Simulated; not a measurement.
# Te (P3_121, 3 atoms in the cell): zone-centre modes under pressure

Aim: how do the optical modes of Te (P3_121, 3 atoms in the cell) move with volume?

Calculated with an electronic-structure code; DFT LDA, scalar-relativistic, plane waves, PAW; PAW set soft_1.

**Measured values to reproduce.**

For Te, trigonal (pure bulk crystalline Te in air, 300 K), “Anomalous Raman Modes in Tellurides” (2021, arxiv:2102.11580) gives, by Raman scattering, 632.8 nm: Raman mode (A1) about 120 cm⁻¹.

The database entry behind the starting cell differs from later determinations by our own check (inner coordinate of an old entry), so it need not match the best structure at ambient conditions.

### Step 1. Set-up

The structure is trigonal, space group P3_121 (No. 152). Conventional cell: a = 4.454 Å, b = 4.454 Å, c = 5.924 Å, α = 90.00°, β = 90.00°, γ = 120.00°. Nearest to Te lie 2 Te at 2.86 Å.

### Step 2. Bringing the structure to rest

The cell and atoms are relaxed, since residual forces and stress would shift the frequencies.

input.yaml

```yaml
crystal:
  lattice:
    - [4.454, 0.0, 0.0]
    - [-2.227, 3.8572771485, 0.0]
    - [0.0, 0.0, 5.924]
  atoms:
    - { symbol: Te, position: [0.269, 0.0, 0.33333333] }
    - { symbol: Te, position: [0.0, 0.269, 0.66666667] }
    - { symbol: Te, position: [0.731, 0.731, 0.0] }
kpoints:
  mp_grid: { grid: [9, 9, 6] }
hamiltonian:
  xc: lda
  pseudopotentials: { kind: paw, paw: { folder: soft_1 }, xc_functional: pbe }
scf:
  occupations: { method: gaussian, width: 0.01 }
output:
  forces: true
  stress: true
  eigenvalues: true
  write_density: true
  write_potential: true
  elf: true
  volumetric_format: npy
relax:
  adjacent_minimum: "off"
  f_tol: 0.005
  max_steps: 80
  cell: { stress_tol: 0.05 }
```

Launch:

```
$ dft run input.yaml --threads 4 --pin off --max-ram 10240MiB --backend cpu --events-out ev --progress --plain --runs-dir out
```

Numbers of over 12 decimals in the logs are rounded to 6 here.

The program printed:

```text
Engine: dft, aarch64-unknown-linux-gnu
Pseudopotentials: kind: paw
Pseudopotential: Te, paw, valence charge 16, recommended cutoff 420 eV (normal), soft_1/Te.paw
Functional definition: SPW92
  exchange = slater_x
  correlation = pw_c
Crystal: 3 atoms, lattice volume = 101.776 Å³
Basis set: ecut = 420 eV, 1993 PW (Γ)
Bands: 29, of which v1, the nominal top of the filled ones, is band 24 counted from 1 (23 counted from 0)
Symmetry: 6 space group operations
Space group: P3121 (ITA 152), of the structure as read, at distance tolerance 4.7e-5 Å
k-points: 62 of 486 (time reversal used)
Non-local potential: Te, projectors of the file, l = 0: 2, l = 1: 2, l = 2: 2, l = 3: 1
PAW form: soft (Blöchl's): semilocal exchange-correlation on the pseudo side does not see the compensation charge
PAW frozen core: Te, regenerated for the run's functional, and the local potential with it (the file was generated under x = pbe(κ = 0.804, μ = 0.219515), c = pbe(β = 0.066725))
PAW one-centre angular grid: Te, 590 points (default); XC on 64 Gauss nodes
Initial density: superposition of atomic densities (chi_scale 0.1, normalization cell)
Initial wavefunctions: pseudopotential atomic-orbital guess
Functional: x = slater, c = lda
SCF iter   1: F=—  HF=-20481.803124 eV  |F-HF|=—  |Δ(HF+E_count)|=         —  Δρ=1.55e-2  dr2=1.76e-1  ethr=3.10e-3  ⟨swp⟩=10.2  Hψ=9803  notcnv=0
preconditioner: auto → Resta (q_TF=auto, 2.407 Å⁻¹)  ε∞=4.3  [insulator: Δε(μ)=0.215 eV  Ē_g=8.652 eV  σ=0.010 eV  W_gap=1.00  n_scr=22 (ndim 8)  ℏωp=15.6 eV  f_vac=0.011  D(μ)=0.00/eV (n_scr^D=0)  ε∞_Penn≈4.3]
SCF iter   2: F=—  HF=-20481.766482 eV  |F-HF|=—  |Δ(HF+E_count)|=   3.66e-2  Δρ=8.65e-3  dr2=5.40e-2  ethr=3.66e-4  ⟨swp⟩=2.0  Hψ=2566  notcnv=0  defer=61
SCF iter   3: F=—  HF=-20481.753776 eV  |F-HF|=—  |Δ(HF+E_count)|=   1.27e-2  Δρ=7.57e-4  dr2=5.06e-4  ethr=1.12e-4  ⟨swp⟩=3.6  Hψ=2832  notcnv=0  defer=62
SCF iter   4: F=—  HF=-20481.753813 eV  |F-HF|=—  |Δ(HF+E_count)|=   3.63e-5  Δρ=2.28e-4  dr2=5.25e-5  ethr=1.05e-6  ⟨swp⟩=2.0  Hψ=3442  notcnv=0  defer=62
SCF iter   5: F=—  HF=-20481.753820 eV  |F-HF|=—  |Δ(HF+E_count)|=   7.81e-6  Δρ=7.56e-5  dr2=7.33e-6  ethr=1.09e-7  ⟨swp⟩=2.0  Hψ=2676  notcnv=0  defer=62
SCF iter   6: F=—  HF=-20481.753821 eV  |F-HF|=—  |Δ(HF+E_count)|=   8.01e-7  Δρ=1.61e-5  dr2=3.10e-7  ethr=1.53e-8  ⟨swp⟩=3.0  Hψ=3240  notcnv=0  defer=62
SCF iter   7: F=-20481.753821 eV  HF=-20481.753821 eV  |F-HF|=2.70e-9  |Δ(HF+E_count)|=   1.72e-7  Δρ=2.32e-6  dr2=5.55e-9  ethr=2.08e-10  ⟨swp⟩=16.4  Hψ=13204  notcnv=0
SCF 1 converged in 7 iterations: F = -20481.753821 eV  dr2 = 5.55e-9
  greatest PAW one-centre occupation: 0.999 electrons in one spin orbital (limit 2), on the Te atom at site 2 (counted from 0), in its partial waves of l = 2
relax step   1: F+E_penalty+E_count = -20481.75382132 eV  Δ(F+E_penalty+E_count) = +0.000e0 eV  max|allowed force component| = 5.687e-2 eV/Å  Δτ_max = 0.0000 Å  P = -1.947 GPa  Ω = 101.776 Å³  (7 SCF iters, dr2 threshold 1.00e-7 eV, accepted)
Crystal: 3 atoms, lattice volume = 93.878 Å³
Basis set: ecut = 420 eV, 1825 PW (Γ)
Initial density: handed on by an earlier stage of this run
Initial wavefunctions: those handed on with the density
iter 1 solved again at ethr=8.87e-6 eV; its pass at ethr=3.10e-3 eV (dr2=4.26e-3 eV) is discarded
SCF iter   1: F=—  HF=-20481.795359 eV  |F-HF|=—  |Δ(HF+E_count)|=         —  Δρ=2.15e-3  dr2=3.71e-3  ethr=8.87e-6  ⟨swp⟩=4.4  Hψ=13547  notcnv=0
preconditioner: auto → Resta (q_TF=auto, 2.440 Å⁻¹)  ε∞=4.3  [insulator: Δε(μ)=0.113 eV  Ē_g=8.888 eV  σ=0.010 eV  W_gap=1.00  n_scr=22 (ndim 8)  ℏωp=16.3 eV  f_vac=0.008  D(μ)=0.00/eV (n_scr^D=0)  ε∞_Penn≈4.3]
SCF iter   2: F=—  HF=-20481.794679 eV  |F-HF|=—  |Δ(HF+E_count)|=   6.80e-4  Δρ=1.21e-3  dr2=1.40e-3  ethr=7.72e-6  ⟨swp⟩=2.0  Hψ=2062  notcnv=0
SCF iter   3: F=—  HF=-20481.794294 eV  |F-HF|=—  |Δ(HF+E_count)|=   3.85e-4  Δρ=1.50e-4  dr2=3.18e-5  ethr=2.92e-6  ⟨swp⟩=2.0  Hψ=2656  notcnv=0
SCF iter   4: F=—  HF=-20481.794294 eV  |F-HF|=—  |Δ(HF+E_count)|=   3.67e-8  Δρ=5.74e-5  dr2=3.18e-6  ethr=6.63e-8  ⟨swp⟩=2.3  Hψ=2242  notcnv=0
SCF iter   5: F=-20481.794295 eV  HF=-20481.794295 eV  |F-HF|=1.40e-8  |Δ(HF+E_count)|=   1.16e-6  Δρ=9.43e-6  dr2=6.94e-8  ethr=6.25e-10  ⟨swp⟩=9.4  Hψ=13166  notcnv=0
SCF 2 converged in 5 iterations: F = -20481.794295 eV  dr2 = 6.94e-8
  greatest PAW one-centre occupation: 0.999 electrons in one spin orbital (limit 2), on the Te atom at site 1 (counted from 0), in its partial waves of l = 2
relax step   2: F+E_penalty+E_count = -20481.79429544 eV  Δ(F+E_penalty+E_count) = -4.047e-2 eV  max|allowed force component| = 2.308e-1 eV/Å  Δτ_max = 0.0376 Å  P = +1.407 GPa  Ω = 93.878 Å³  energy of the carried Pulay correction = +2.321e-3 eV  (5 SCF iters, dr2 threshold 3.00e-7 eV, accepted)
Crystal: 3 atoms, lattice volume = 95.043 Å³
Basis set: ecut = 420 eV, 1873 PW (Γ)
iter 1 solved again at ethr=1.67e-6 eV; its pass at ethr=3.10e-3 eV (dr2=8.03e-4 eV) is discarded
SCF iter   1: F=—  HF=-20481.810536 eV  |F-HF|=—  |Δ(HF+E_count)|=         —  Δρ=6.96e-4  dr2=5.59e-4  ethr=1.67e-6  ⟨swp⟩=3.4  Hψ=12056  notcnv=0
preconditioner: auto → Resta (q_TF=auto, 2.435 Å⁻¹)  ε∞=4.4  [insulator: Δε(μ)=0.053 eV  Ē_g=8.800 eV  σ=0.010 eV  W_gap=1.00  n_scr=22 (ndim 8)  ℏωp=16.2 eV  f_vac=0.012  D(μ)=0.00/eV (n_scr^D=0)  ε∞_Penn≈4.4]
SCF iter   2: F=—  HF=-20481.810444 eV  |F-HF|=—  |Δ(HF+E_count)|=   9.23e-5  Δρ=4.04e-4  dr2=1.99e-4  ethr=1.16e-6  ⟨swp⟩=1.0  Hψ=1801  notcnv=0
SCF iter   3: F=—  HF=-20481.810389 eV  |F-HF|=—  |Δ(HF+E_count)|=   5.49e-5  Δρ=4.61e-5  dr2=2.56e-6  ethr=4.15e-7  ⟨swp⟩=2.0  Hψ=2365  notcnv=0
SCF iter   4: F=—  HF=-20481.810389 eV  |F-HF|=—  |Δ(HF+E_count)|=   2.23e-7  Δρ=1.88e-5  dr2=3.61e-7  ethr=6.25e-10  ⟨swp⟩=12.9  Hψ=15090  notcnv=0
SCF iter   5: F=-20481.810389 eV  HF=-20481.810389 eV  |F-HF|=2.74e-9  |Δ(HF+E_count)|=   1.59e-7  Δρ=3.19e-6  dr2=1.31e-8  ethr=6.25e-10  ⟨swp⟩=9.0  Hψ=10831  notcnv=0
SCF 3 converged in 5 iterations: F = -20481.810389 eV  dr2 = 1.31e-8
relax step   3: F+E_penalty+E_count = -20481.81038947 eV  Δ(F+E_penalty+E_count) = -1.609e-2 eV  max|allowed force component| = 9.999e-2 eV/Å  Δτ_max = 0.0110 Å  P = +0.199 GPa  Ω = 95.043 Å³  energy of the carried Pulay correction = +1.959e-3 eV  (5 SCF iters, dr2 threshold 3.00e-7 eV, accepted)
[...]
relax step   4: F+E_penalty+E_count = -20481.81596008 eV  Δ(F+E_penalty+E_count) = -5.571e-3 eV  max|allowed force component| = 2.305e-2 eV/Å  Δτ_max = 0.0201 Å  P = +0.013 GPa  Ω = 94.280 Å³  energy of the carried Pulay correction = +2.195e-3 eV  (6 SCF iters, dr2 threshold 3.00e-7 eV, accepted)
[...]
relax step   5: F+E_penalty+E_count = -20481.81636648 eV  Δ(F+E_penalty+E_count) = -4.064e-4 eV  max|allowed force component| = 2.920e-3 eV/Å  Δτ_max = 0.0067 Å  P = +0.017 GPa  Ω = 93.973 Å³  energy of the carried Pulay correction = +2.292e-3 eV  (6 SCF iters, dr2 threshold 3.32e-8 eV, accepted)
[...]
relax step   6: F+E_penalty+E_count = -20481.81636428 eV  Δ(F+E_penalty+E_count) = +2.196e-6 eV  max|allowed force component| = 2.502e-4 eV/Å  Δτ_max = 0.0005 Å  P = +0.002 GPa  Ω = 93.994 Å³  energy of the carried Pulay correction = +2.285e-3 eV  (6 SCF iters, accepted)
Initial wavefunctions: pseudopotential atomic-orbital guess (no wavefunctions were taken with the density)
iter 1 solved again at ethr=2.47e-7 eV; its pass at ethr=3.10e-3 eV (dr2=1.19e-4 eV) is discarded
SCF iter   1: F=—  HF=-20481.814334 eV  |F-HF|=—  |Δ(HF+E_count)|=         —  Δρ=1.08e-4  dr2=2.25e-6  ethr=2.47e-7  ⟨swp⟩=3.4  Hψ=14686  notcnv=0
preconditioner: auto → Resta (q_TF=auto, 2.439 Å⁻¹)  ε∞=4.4  [insulator: Δε(μ)=0.206 eV  Ē_g=8.793 eV  σ=0.010 eV  W_gap=0.50  n_scr=22 (ndim 8)  ℏωp=16.2 eV  f_vac=0.009  D(μ)=0.95/eV (n_scr^D=2)  ε∞_Penn≈4.4]
SCF iter   2: F=—  HF=-20481.814333 eV  |F-HF|=—  |Δ(HF+E_count)|=   5.27e-7  Δρ=5.30e-5  dr2=4.61e-7  ethr=4.69e-9  ⟨swp⟩=2.8  Hψ=3331  notcnv=0
SCF iter   3: F=—  HF=-20481.814333 eV  |F-HF|=—  |Δ(HF+E_count)|=   1.83e-7  Δρ=7.71e-6  dr2=1.12e-8  ethr=9.60e-10  ⟨swp⟩=2.1  Hψ=2703  notcnv=0
SCF iter   4: F=—  HF=-20481.814333 eV  |F-HF|=—  |Δ(HF+E_count)|=   5.49e-9  Δρ=4.24e-7  dr2=1.26e-10  ethr=2.33e-11  ⟨swp⟩=2.0  Hψ=2357  notcnv=0
iter 5 did not close the SCF: its close was put off for the readings that it lacked (scf_convergence_deferred on its scf_iter line)
SCF iter   5: F=-20481.814333 eV  HF=-20481.814333 eV  |F-HF|=7.28e-12  |Δ(HF+E_count)|=  4.00e-11  Δρ=9.73e-8  dr2=6.20e-12  ethr=1.00e-12  ⟨swp⟩=3.0  Hψ=3414  notcnv=0
SCF iter   6: F=-20481.814333 eV  HF=-20481.814333 eV  |F-HF|=1.46e-11  |Δ(HF+E_count)|=  3.64e-12  Δρ=2.53e-8  dr2=3.77e-13  ethr=1.00e-12  ⟨swp⟩=5.9  Hψ=8752  notcnv=0
SCF 7 converged in 6 iterations: F = -20481.814333 eV  dr2 = 3.77e-13
relax step   7: F+E_penalty+E_count = -20481.81433335 eV  Δ(F+E_penalty+E_count) = +2.031e-3 eV  max|allowed force component| = 5.399e-4 eV/Å  Δτ_max = 0.0000 Å  P = -0.008 GPa  Ω = 93.994 Å³  stress off target by 1.13e-2 GPa  SCF on the basis re-selected at this cell (its energy is not comparable with the rows above)  (6 SCF iters)
basis re-selected at this cell: Δ(F+E_penalty+E_count) = +2.031e-3 eV, ΔP = -0.010 GPa vs the last step (what re-selecting the basis moved, of the pressure what is left beyond the Pulay correction that the steps carried, after the strain that the cell walked since its last selection, with what the two solves' SCF thresholds leave and, on support functions, any second-order correction that the steps lacked; it is no m [...]
SCF converged after 6 iterations
Free energy (F): -20481.814333 eV
Harris-Foulkes:  -20481.814333 eV  (|F-HF|=1.46e-11)
Internal energy: -20481.814286 eV  (E = F + TS)
E sigma→0 (E₀):  -20481.814310 eV
Entropy (-TS):   -0.000048 eV (-0.016 meV/atom)
Fermi energy:    9.738172 eV
--- Per-component energies (eV) ---
  E_band       = -757.720843
  E_kinetic    = 520.329063
  E_local      = -4680.724147  (includes V_loc(G=0)·N_el)
  E_nonlocal   = 210.570110
  E_hartree    = 2342.686543
  E_xc         = -367.944070
  E_vxc        = -309.904035  (∫ρ·V_xc dr)
  E_paw        = -13549.540101  (= ΣΔE_a)
  E_vpaw       = -1183.365165  (= ΣTr[D̂ρ^β])
  E_aug_tail   = 0.000216  (compensation charges beyond the density's cutoff)
  E_ewald      = -4959.227827
  E_core_change = 2.035927  (= ΣΔE_core)
  E_smearing   = -0.000048  (= −TS)
  E_closure    = 0.000000  (closes the sum)
  Σ components = -20481.814333   (vs F -20481.814333, Δ=0.00e0)
--- Forces (eV/Å), atoms counted from 1 ---
  atom   1  Te     0.00053986    -0.00000000     0.00000000
  atom   2  Te    -0.00026993     0.00046753    -0.00000000
  atom   3  Te    -0.00026993    -0.00046753     0.00000000
  max |Σ_I F_I| component: 3.70e-17 eV/Å
--- Stress (GPa, compression-positive) ---
       -0.011262       0.000000       0.000000
       -0.000000      -0.011262       0.000000
        0.000000       0.000000      -0.001144
  P = ⅓ Tr σ = -0.0079 GPa (-0.079 kbar)
--- Band table (eV; the first three rows and the last of 62) ---
  k-point 0: bands = [... 20 lower, 7.1165, 7.9150, 7.9150, 8.5417, 10.7348, 10.7348, 11.4249, 14.5757, ... 1 higher]
  k-point 1: bands = [... 20 lower, 7.2396, 8.0349, 8.2073, 8.5946, 10.4977, 10.5381, 11.1296, 13.9707, ... 1 higher]
  k-point 2: bands = [... 20 lower, 7.1532, 8.3041, 8.6660, 8.7448, 10.0807, 10.1493, 10.5177, 13.5296, ... 1 higher]
  k-point 61: bands = [... 20 lower, 4.1796, 8.8560, 9.7208, 9.7381, 9.7381, 10.6119, 10.6119, 15.7958, ... 1 higher]
--- Relaxed structure (6 steps of the walk, 6 accepted, 1 SCFs on fresh bases) ---
  F+E_penalty+E_count = -20481.81433335 eV   max|allowed force component| = 5.399e-4 eV/Å   (the final SCF, on the basis selected at the relaxed cell)
  cell:  # Å, volume = 93.9943 Å³
    - [4.278126, 0.0, 0.0]
    - [-2.139063, 3.704966, 0.0]
    - [0.0, 0.0, 5.930125]
  atoms:
    - { symbol: Te, position: [0.286055, 0, 0.333333] }
    - { symbol: Te, position: [-2.7755575615628914e-17, 0.286055, 0.666667] }
    - { symbol: Te, position: [0.713945, 0.713945, 0] }
```

Wall time 28 s (4 threads of Arm Neoverse V2, shared host); peak memory 0.45 GiB; 1.9 min of CPU time.

Relaxation path:

```
step  energy less that of the first step (eV)  largest force component (eV/Å)  pressure (GPa)  volume (Å³)
   1                                   0.0000                          0.0569           -1.95       101.78
   2                                  -0.0405                          0.2308            1.41        93.88
   3                                  -0.0566                          0.1000            0.20        95.04
   4                                  -0.0621                          0.0230            0.01        94.28
   5                                  -0.0625                          0.0029            0.02        93.97
   6                                  -0.0625                          0.0003            0.00        93.99
  7*                                  -0.0605                          0.0005           -0.01        93.99
```

Relaxation steps marked * repeat the geometry before them on a plane-wave basis chosen anew for their cell, so energy and pressure can jump there.

Forces are held to the 6 operations that the run works with; a distortion that breaks them can't arise in this run.

```
conventional cell, symmetrised  before  after  change
                         a (Å)   4.454  4.278  -3.9 %
                         b (Å)   4.454  4.278  -3.9 %
                         c (Å)   5.924  5.930  +0.1 %
              volume (Å³/atom)   33.93  31.33  -7.6 %
```

The atoms that moved most (Å, as changes of fractional coordinates times the final cell):

```
atom      dx      dy     dz  length
 Te1   0.073   0.000  0.000   0.073
 Te2  -0.036   0.063  0.000   0.073
 Te3  -0.036  -0.063  0.000   0.073
```

The relaxed structure:

```xyz
3
Lattice="4.2781 0.0000 0.0000 -2.1391 3.7050 0.0000 0.0000 0.0000 5.9301" Properties=species:S:1:pos:R:3 pbc="T T T"
Te    1.2238    0.0000    1.9767
Te   -0.6119    1.0598    3.9534
Te    1.5272    2.6451    0.0000
```

Numbers from this step:

```yaml
pressure: -0.007889 GPa
volume_per_atom: 31.33 Å³
gap_on_the_k_mesh: 0 eV
```

Valence density in the ac plane at fractional y = 0.286, with atoms of Te within 0.2 Å of it. It is the smooth field of the valence electrons, not physical close to the nuclei.

Ten steps, logarithmic in the rise over the least value, from '0' (0 e/Å³) to '9' (15 e/Å³), each cell a mean:
```
00000000000000
11100000000011
22211000001122
54321000001234
87431000012357
98632100012479
98632100012479
87431100012357
54321110011234
22221111111122
11112222111111
01112222210000
00112232210000
00012222210000
00011222110000
00001111100000
00000111100000
00000011000000
00000001000000
```
Columns run along a (4.3 Å), rows up along c (5.9 Å). Atoms in or near the plane, at fractional coordinates: Te at (0.00, 0.67).

Electrostatic potential energy in the ac plane at fractional y = 0.286, with atoms of Te within 0.2 Å of it. With pseudopotentials it is smooth inside the atoms' cores, unlike the true potential.

Ten even steps from '0' (-22 eV) to '9' (14 eV), each cell a mean:
```
99999999999999
88999999999998
56889999999876
01479999998620
41058999997302
97038999996128
97038999996129
41058999997302
00478999998620
56788888999876
88888777899998
99987667899999
99987556899999
99987667899999
99998888899999
99999889999999
99999999999999
99999999999999
99999999999999
```
Columns run along a (4.3 Å; values clipped at the 3rd and 97th percentile), rows up along c (5.9 Å). Atoms in or near the plane, at fractional coordinates: Te at (0.00, 0.67).

ELF in the ac plane at fractional y = 0.286, with atoms of Te within 0.2 Å of it. It is the smooth field of the valence electrons, not physical close to the nuclei.

Ten even steps from '0' (0.02) to '9' (0.68), each cell a mean:
```
22111235431112
66531233322245
77874212223566
56887311136765
13688410158752
01478510279730
00478510279730
13577421269852
55676432248976
77776665435887
65667788743456
23578889863122
12578899984100
02589999973100
01368999852000
00246776531000
00012344321000
00001233321000
00001234431000
```
Columns run along a (4.3 Å), rows up along c (5.9 Å). Atoms in or near the plane, at fractional coordinates: Te at (0.00, 0.67).

In this step the volume went from 33.93 to 31.33 Å³/atom.

### Step 3. Relaxation

The relaxation is repeated from its end, on the mesh and smearing that suit the cell and gap now reached.

input.yaml, the sections that differ from step 2:

```yaml
crystal:
  lattice:
    - [4.2781258525, 0.0, 0.0]
    - [-2.1390629263, 3.7049656689, 0.0]
    - [0.0, 0.0, 5.9301254358]
  atoms:
    - { symbol: Te, position: [0.2860550691, 0.0, 0.3333333333] }
    - { symbol: Te, position: [0.0, 0.2860550691, 0.6666666667] }
    - { symbol: Te, position: [0.7139449309, 0.7139449309, 0.0] }
kpoints:
  mp_grid: { grid: [12, 12, 8] }
scf:
  occupations: { method: gaussian, width: 0.1 }
# hamiltonian, output, relax: as in step 2
```

The program printed:

```text
[...]
Crystal: 3 atoms, lattice volume = 93.994 Å³
Basis set: ecut = 420 eV, 1837 PW (Γ)
Bands: 29, of which v1, the nominal top of the filled ones, is band 24 counted from 1 (23 counted from 0)
Symmetry: 6 space group operations
[...]
k-points: 131 of 1152 (time reversal used)
[...]
--- Relaxed structure (2 steps of the walk, 2 accepted, 1 SCFs on fresh bases) ---
[...]
cell:  # Å, volume = 93.9347 Å³
    - [4.278135, 2.8867683505896677e-11, 0]
    - [-2.139067, 3.704973, 0]
    - [0, 1.396884606085589e-19, 5.926339]
  atoms:
    - { symbol: Te, position: [0.286369, 0, 0.333333] }
    - { symbol: Te, position: [0, 0.286369, 0.666667] }
    - { symbol: Te, position: [0.713631, 0.713631, 0] }
[key lines of the parts left out:]
SCF converged after 5 iterations
Free energy (F): -20481.816090 eV
Fermi energy:    9.777205 eV
P = ⅓ Tr σ = 0.0072 GPa (0.072 kbar)
```

Wall time 23 s (4 threads); peak memory 0.55 GiB; 90 s of CPU time.

Little changed from the start: no atom moved by 0.005 Å and no cell edge by 0.1 %.

This step gave:

```
pressure        : 0.007195 GPa
volume per atom : 31.31 Å³
```

In this step the volume went from 31.33 to 31.31 Å³/atom.

### Step 4. Tight relaxation

Phonons need small forces and stress, so the relaxation is finished with tight tolerances on 12×12×8 k points.

input.yaml, the sections that differ from step 3:

```yaml
crystal:
  lattice:
    - [4.2781346207, 0.0, 0.0]
    - [-2.1390673104, 3.7049732623, 0.0]
    - [0.0, 0.0, 5.9263386764]
  atoms:
    - { symbol: Te, position: [0.2863692329, 0.0, 0.3333333333] }
    - { symbol: Te, position: [0.0, 0.2863692329, 0.6666666667] }
    - { symbol: Te, position: [0.7136307671, 0.7136307671, 0.0] }
scf:
  occupations: { method: methfessel_paxton, width: 0.2 }
output:
  forces: true
  stress: true
  eigenvalues: true
relax:
  adjacent_minimum: "off"
  f_tol: 0.001
  max_steps: 60
  cell: { stress_tol: 0.01 }
# kpoints, hamiltonian: as in step 3
```

The program printed:

```text
[...]
Crystal: 3 atoms, lattice volume = 93.935 Å³
Basis set: ecut = 420 eV, 1837 PW (Γ)
Bands: 29, of which v1, the nominal top of the filled ones, is band 24 counted from 1 (23 counted from 0)
Symmetry: 6 space group operations
[...]
k-points: 131 of 1152 (time reversal used)
[...]
--- Relaxed structure (2 steps of the walk, 2 accepted, 1 SCFs on fresh bases) ---
[...]
cell:  # Å, volume = 93.9485 Å³
    - [4.277378, 2.886245939091244e-11, 0]
    - [-2.138689, 3.704318, 0]
    - [0, 0, 5.929306]
  atoms:
    - { symbol: Te, position: [0.286232, 0, 0.333333] }
    - { symbol: Te, position: [2.7748682972669518e-17, 0.286232, 0.666667] }
    - { symbol: Te, position: [0.713768, 0.713768, 0] }
[key lines of the parts left out:]
SCF converged after 8 iterations
Free energy (F): -20481.815327 eV
Fermi energy:    9.763373 eV
P = ⅓ Tr σ = -0.0035 GPa (-0.035 kbar)
```

The job ended after 21 s (4 threads; peak memory 0.55 GiB; 83 s of CPU time).

Little changed from the start: no atom moved by 0.005 Å and no cell edge by 0.1 %.

Numbers from this step:

```yaml
pressure: -0.003550 GPa
volume_per_atom: 31.32 Å³
```

The largest force component left is 0.72 meV/Å and the pressure is -0.004 GPa, within the tolerances set. The cell now holds 31.32 Å³/atom.

(Continued in part 2 of 3.)

[Logs are printed without paths, hosts, clocks, repeated set-up lines and the standing remarks that a program may print on its own settings, such as how far it seeks lower states.]

[Hosts, paths, dates, database ids (printed as entryN), source tags and the programs' standing remarks are cut or masked in the printed files.]
